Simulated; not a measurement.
```xyz
4
Lattice="5.045 0.100 0.000 -2.516 2.473 0.000 0.000 0.000 18.320" Properties=species:S:1:pos:R:3 subject="VCl2O (model structure) sheet: optical absorption" method="DFT, PBE+U, plane-wave PAW, default files, scalar-relativistic, independent-particle optical response without local fields (and 2 further levels or steps)" program="unnamed code" settings_of_one_run="response mesh 18×18×1, line width 0.1 eV, cutoff 420 eV, Gaussian occupations, smearing width 0.02 eV, geometry relaxed, collinear spin, starting moments 2 0 0 0 μB" cost="3 runs, 3.6 min in all on 4 threads of Intel Xeon 6975P-C (Granite Rapids), shared host (the runs of this entry)" notes="The run is spin-polarised, with a total moment of 1.00 μB a cell (absolute 1.47). Values taken over the cell’s volume include its vacuum. The program’s warnings: near symmetry operations not taken, optics gap not shown off mesh and structure snapped to symmetry. Excitons and phonon-assisted transitions are missing, and so are local fields. The magnetic state comes from one start and need not be the lowest." gap_on_the_path="0.990 eV" static_polarisability_along_x="3.70 Å" onset_0p5_absorbance_or_the_direct_gap_if_higher="1.16 eV" strongest_absorbance_peak="4.29 eV" peak_absorbance="8.94 %"
V    -1.257    1.237    9.160
Cl    0.001    0.000    7.500
Cl    0.001    0.000   10.820
O     2.523    0.050    9.160
```

[Logs are printed without paths, hosts, clocks, repeated set-up lines and the standing remarks that a program may print on its own settings, such as how far it seeks lower states.]

[Hosts, paths, dates, database ids (printed as entryN), source tags and the programs' standing remarks are cut or masked in the printed files.]
